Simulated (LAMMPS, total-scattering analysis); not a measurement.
**A molecular-dynamics model of 49SiO2-12ZrO2-39Fe2O3 (mol %) and its diffraction**

The run below follows 49SiO2-12ZrO2-39Fe2O3 (mol %) down in temperature and asks what total scattering would show at each stop.

Method: classical molecular dynamics (LAMMPS) with the Morse and Coulomb pair potential with partial charges (Pedone, Malavasi, Menziani, Cormack and Segre, J. Phys. Chem. B 110, 11780 (2006)). Composition: Si 13.1, Zr 3.2, Fe 20.5, O 63.3 atom %; 596 atoms.

## The run

The step of 2 fs has to resolve the fastest vibration, that of the lightest atoms and stiffest bonds. The random start is relaxed with capped moves and melted at fixed volume, so that it is forgotten as far as a few ps allow. The hottest part of the cooling also runs at fixed volume, because an open network can foam at zero pressure; below that the barostat finds the density. Long-range Coulomb forces go by PPPM, as in the potential's fit.

Contents of in.lmp:

```
# melt and quench of 49SiO2-12ZrO2-39Fe2O3 (mol %)
units metal
atom_style charge
boundary p p p
region box block 0 20.2466 0 20.2466 0 20.2466
create_box 4 box
mass 1 28.0850   # Si
mass 2 91.2240   # Zr
mass 3 55.8450   # Fe
mass 4 15.9990   # O
create_atoms 1 random 78 2078 NULL overlap 1.5 maxtry 2000
create_atoms 2 random 19 2085 NULL overlap 1.5 maxtry 2000
create_atoms 3 random 122 2092 NULL overlap 1.5 maxtry 2000
create_atoms 4 random 377 2099 NULL overlap 1.5 maxtry 2000
pair_style hybrid/overlay pedone 5.5 coul/long 8.0
pair_coeff * * coul/long
pair_coeff 1 4 pedone 0.340554 2.006700 2.100000 1   # Si-O
pair_coeff 2 4 pedone 0.206237 2.479675 2.436997 1   # Zr-O
pair_coeff 3 4 pedone 0.418981 1.620376 2.382183 2   # Fe-O
pair_coeff 4 4 pedone 0.042395 1.379316 3.618701 22   # O-O
set type 1 charge 2.4
set type 2 charge 2.4
set type 3 charge 1.8
set type 4 charge -1.2
kspace_style pppm 1.0e-4
neigh_modify delay 0 every 1 check yes
thermo_style custom step time temp pe press density
thermo_modify norm yes
timestep 0.002
thermo 100
minimize 1e-4 1e-4 200 2000
reset_timestep 0
velocity all create 4000 2079 mom yes dist gaussian
fix lim all nve/limit 0.05
fix lan all langevin 4000 4000 0.2 2080 zero yes
thermo 500
run 1000 post no
unfix lim
unfix lan
thermo 1333
fix md all nvt temp 4000 4000 0.2
run 4000 post no
unfix md
thermo 3000
fix md all nvt temp 4000 2200 0.2
run 6000 post no
unfix md
thermo 133
fix md all npt temp 2200 2000 0.2 iso 0 0 2
run 667 post no
unfix md
thermo 1250
fix md all npt temp 2000 2000 0.2 iso 0 0 2
run 2500 post no
unfix md
print "== production at 2000 K"
dump d all custom 200 s0.traj id type xu yu zu
dump_modify d sort id format float %.3f
thermo 100
fix md all npt temp 2000 2000 0.2 iso 0 0 2
run 4000 post no
unfix md
undump d
[... 1 more blocks of the same form, at 900 K ...]
thermo 400
fix md all npt temp 900 300 0.2 iso 0 0 2
run 2000 post no
unfix md
thermo 1250
fix md all npt temp 300 300 0.2 iso 0 0 2
run 2500 post no
unfix md
print "== production at 300 K"
dump d all custom 200 s2.traj id type xu yu zu
dump_modify d sort id format float %.3f
thermo 100
fix md all npt temp 300 300 0.2 iso 0 0 2
run 4000 post no
unfix md
undump d
```

```console
$ lmp -in in.lmp -log none -nocite
```

```text
[a thinned log: between the lines shown up to 5 are left out unmarked, longer gaps are marked]
LAMMPS (22 Jul 2025 - Update 4)
Created orthogonal box = (0 0 0) to (20.2466 20.2466 20.2466)
Created 78 atoms
Created 19 atoms
Created 122 atoms
Created 377 atoms
PPPM initialization ...
  G vector (1/distance) = 0.37232807
  grid = 20 20 20
  estimated relative force accuracy = 9.4332494e-05
   Step          Time           Temp          PotEng         Press         Density
         0   0              0              0.68466029     759462.13      3.3549769
       100   0.2            0             -14.910709     -75261.357      3.3549769
       113   0.226          0             -14.9369       -67922.088      3.3549769
     0.684660288191156  -14.9356922859572  -14.9369002086946
[... 8 lines left out ...]
      1000   2              2126.0212     -14.74285      -52071.276      3.3549769
[... 8 lines left out ...]
      9000   18             2754.4744     -14.630678     -40189.91       3.3549769
[... 8 lines left out ...]
     11571   23.142         2027.6033     -14.873914     -2296.7228      3.8271448
[... 8 lines left out ...]
== production at 2000 K (one thermo line in eight is kept)
[... 8 lines left out ...]
   Step          Time           Temp          PotEng         Press         Density
[... 8 lines left out ...]
   Step          Time           Temp          PotEng         Press         Density
== production at 900 K (one thermo line in eight is kept)
     25100   50.2           942.91947     -15.153197      10187.334      4.3295759
[... 8 lines left out ...]
     28800   57.6           785.06109     -15.165652      2212.6364      4.3241505
[... 8 lines left out ...]
     32500   65             289.76994     -15.236951     -1790.6576      4.3765746
     32834   65.668         309.28375     -15.235054     -4280.7594      4.3707876
Loop time of 7.54011 s on 1 MPI rank(s) for 2500 steps with 596 atoms
== production at 300 K (one thermo line in eight is kept)
   Step          Time           Temp          PotEng         Press         Density
     32834   65.668         309.28375     -15.235054     -4280.7764      4.3707876
     33600   67.2           290.10296     -15.233921     -4544.1053      4.3650071
     34400   68.8           292.87917     -15.237242      633.57824      4.3734009
     35200   70.4           314.05659     -15.235317      3982.624       4.3841327
     36000   72             307.00114     -15.234022     -404.71678      4.3674918
     36800   73.6           289.48602     -15.234392      1121.9297      4.3765279
Loop time of 12.0748 s on 1 MPI rank(s) for 4000 steps with 596 atoms
```

It took 100 s on 1 thread of Arm Neoverse V2, on a shared host, peak memory 0.1 GiB.

## Analysis

The totals are in Faber–Ziman form. Below 4 Å⁻¹ the partials are summed on the cell's own reciprocal vectors (from 0.33 Å⁻¹) and folded with a Gaussian of σ = 0.07 Å⁻¹; above it they are transforms of g(r) out to 9.4 Å, tapered over the last 40 %. X-rays take neutral-atom form factors, neutrons coherent lengths (Si 4.15071, Zr 7.16, Fe 9.45, O 5.8037 fm). G(r) = 4πrρ₀[g(r) − 1] carries the resolution of a Lorch-windowed transform up to 25 Å⁻¹. The patterns are simulated, not measured. The potential has fixed partial charges and no three-body term, so angles and changes of cation coordination with composition are its weak points, and some glasses come out too dense. Each stop is averaged over 20 frames.

| T (K) | state | density (g/cm³) | first clear X-ray maximum (Å⁻¹) | its height (X-ray) | first clear neutron maximum (Å⁻¹) | its height (neutron) | Si–O (Å) | O around Si | Fe–O (Å) | O on one former (%) | held | D over the elements, rough (10⁻⁹ m²/s) |
| --- | --- | --- | --- | --- | --- | --- | --- | --- | --- | --- | --- | --- |
| 2000 | viscous | 4.109 | 2.25 | 1.44 | 2.16 | 0.84 | 1.59 | 4.12 | 1.93 | 59.7 | pressure | 0.1 to 0.28 |
| 900 | rigid | 4.309 | 2.21 | 1.70 | 2.18 | 0.96 | 1.59 | 4.03 | 1.95 | 62.1 | pressure | - |
| 300 | rigid | 4.373 | 2.22 | 1.62 | 2.18 | 0.90 | 1.59 | 4.03 | 1.96 | 63.7 | pressure | - |

neutron S(Q):

```csv
Q (Å⁻¹),2000 K,900 K,300 K
0.8,0.08,0.09,0.10
1.1,0.07,0.03,0.02
1.4,0.12,0.06,0.05
1.7,0.28,0.23,0.22
2.0,0.71,0.70,0.67
2.3,0.73,0.77,0.75
2.6,0.74,0.63,0.59
2.9,1.07,1.09,1.10
3.2,1.05,1.13,1.20
3.5,1.00,0.94,0.91
3.8,1.04,1.08,1.12
4.1,1.16,1.22,1.22
4.4,1.17,1.21,1.24
4.7,1.12,1.15,1.16
5.0,1.02,1.02,1.01
5.3,0.93,0.90,0.87
5.6,0.89,0.84,0.82
5.9,0.90,0.87,0.86
6.2,0.94,0.94,0.93
6.5,0.97,0.98,0.99
6.8,1.02,1.03,1.05
7.1,1.06,1.08,1.11
7.4,1.07,1.10,1.11
7.7,1.04,1.06,1.06
8.0,1.00,1.00,0.99
8.3,0.98,0.95,0.93
8.6,0.97,0.93,0.91
8.9,0.97,0.95,0.93
```

At 300 K the maxima of S(Q), Q in Å⁻¹ (height), are X-ray: 2.22 (1.62), 3.23 (0.90), 4.21 (1.53), 6.43 (1.13); neutron: 2.18 (0.90), 3.13 (1.22), 4.22 (1.26), 7.26 (1.12). Its shells:

| pair | first peak (Å) | g there | first minimum (Å) | g there | neighbours | X-ray weight (f = Z) | neutron weight |
| --- | --- | --- | --- | --- | --- | --- | --- |
| Si–O | 1.59 | 14.0 | 2.04 | 0.03 | 4.0 O per Si, 0.8 Si per O | 0.10 | 0.10 |
| Fe–O | 1.96 | 6.0 | 2.64 | 0.26 | 5.8 O per Fe, 1.9 Fe per O | 0.30 | 0.35 |
| Zr–O | 2.10 | 10.0 | 2.86 | 0.10 | 6.6 O per Zr, 0.3 Zr per O | 0.07 | 0.04 |
| O–O | 2.67 | 3.1 | 3.66 | 0.54 | 12.1 | 0.14 | 0.33 |
| Fe–Fe | 3.07 | 2.7 | 4.32 | 0.34 | 6.4 | 0.16 | 0.09 |
| Si–Si | 3.13 | 2.6 | 3.44 | 0.47 | 1.1 | 0.02 | 0.01 |
| Si–Fe | 3.26 | 3.5 | 3.86 | 0.50 | 5.4 Fe per Si, 3.5 Si per Fe | 0.11 | 0.05 |
| Si–Zr | 3.44 | 4.5 | 3.94 | 0.26 | 0.9 Zr per Si, 3.7 Si per Zr | 0.03 | 0.01 |
| Zr–Fe | 3.46 | 2.5 | 4.42 | 0.43 | 6.8 Fe per Zr, 1.1 Zr per Fe | 0.07 | 0.02 |

Bonded neighbours (only these pairs count: cutoffs Si–O 2.04 Å, Zr–O 2.86 Å, Fe–O 2.64 Å): Si: 4 97 %, 5 2.6 %; Zr: 5 2.6 %, 6 41 %, 7 46 %, 8 10 %; Fe: 4 1.0 %, 5 26 %, 6 65 %, 7 7.8 %; O: 2 18 %, 3 60 %, 4 21 %, 5 0.5 %. For Fe–O g doesn't fall to zero at the cutoff, so those shares hang on where it is put. Bridging oxygens per network former of four or fewer bonds: Si: Q0 38 %, Q1 34 %, Q2 21 %, Q3 6.6 %. Oxygen by network formers bound (Si, B, P, Ge and Al count): none 26 %, one 64 %, two 9.8 %. O–Si–O peak at 106°, O–Zr–O peak at 80° and O–Fe–O peak at 82°. These counts come from 4 frames.

**Reading.** From 2000 to 300 K the sample goes from a slowly flowing liquid to rigid on the time of the run, and the density goes from 4.109 to 4.373 g/cm³. The first Si–O shell holds 4.0 O at 1.59 Å, and g falls to nearly zero behind it. The first Fe–O shell holds 5.8 O at 1.96 Å. Anions around each cation, with the position of the first peak: Zr 6.6 (Zr–O 2.10 Å, to 2.86 Å), Fe 5.8 (Fe–O 1.96 Å, to 2.64 Å) and Si 4.0 (Si–O 1.59 Å, to 2.04 Å). The weights that differ most between the probes (X-ray, neutron): O–O 0.14 and 0.33, Fe–Fe 0.16 and 0.09 and Si–Fe 0.11 and 0.05. At 3.13 Å⁻¹ neutrons show a peak (1.22) where X-rays give 0.82: term by term, w(S − 1) with f = Z as a rough X-ray weight: O–O +0.18 against +0.07, Zr–Fe -0.03 against -0.11 and Si–Fe -0.07 against -0.15 (neutron against X-ray). The quench is many orders of magnitude faster than melt spinning, so the glass is little relaxed.

[Logs are printed without paths, hosts, clocks, repeated set-up lines and the standing remarks that a program may print on its own settings, such as how far it seeks lower states.]
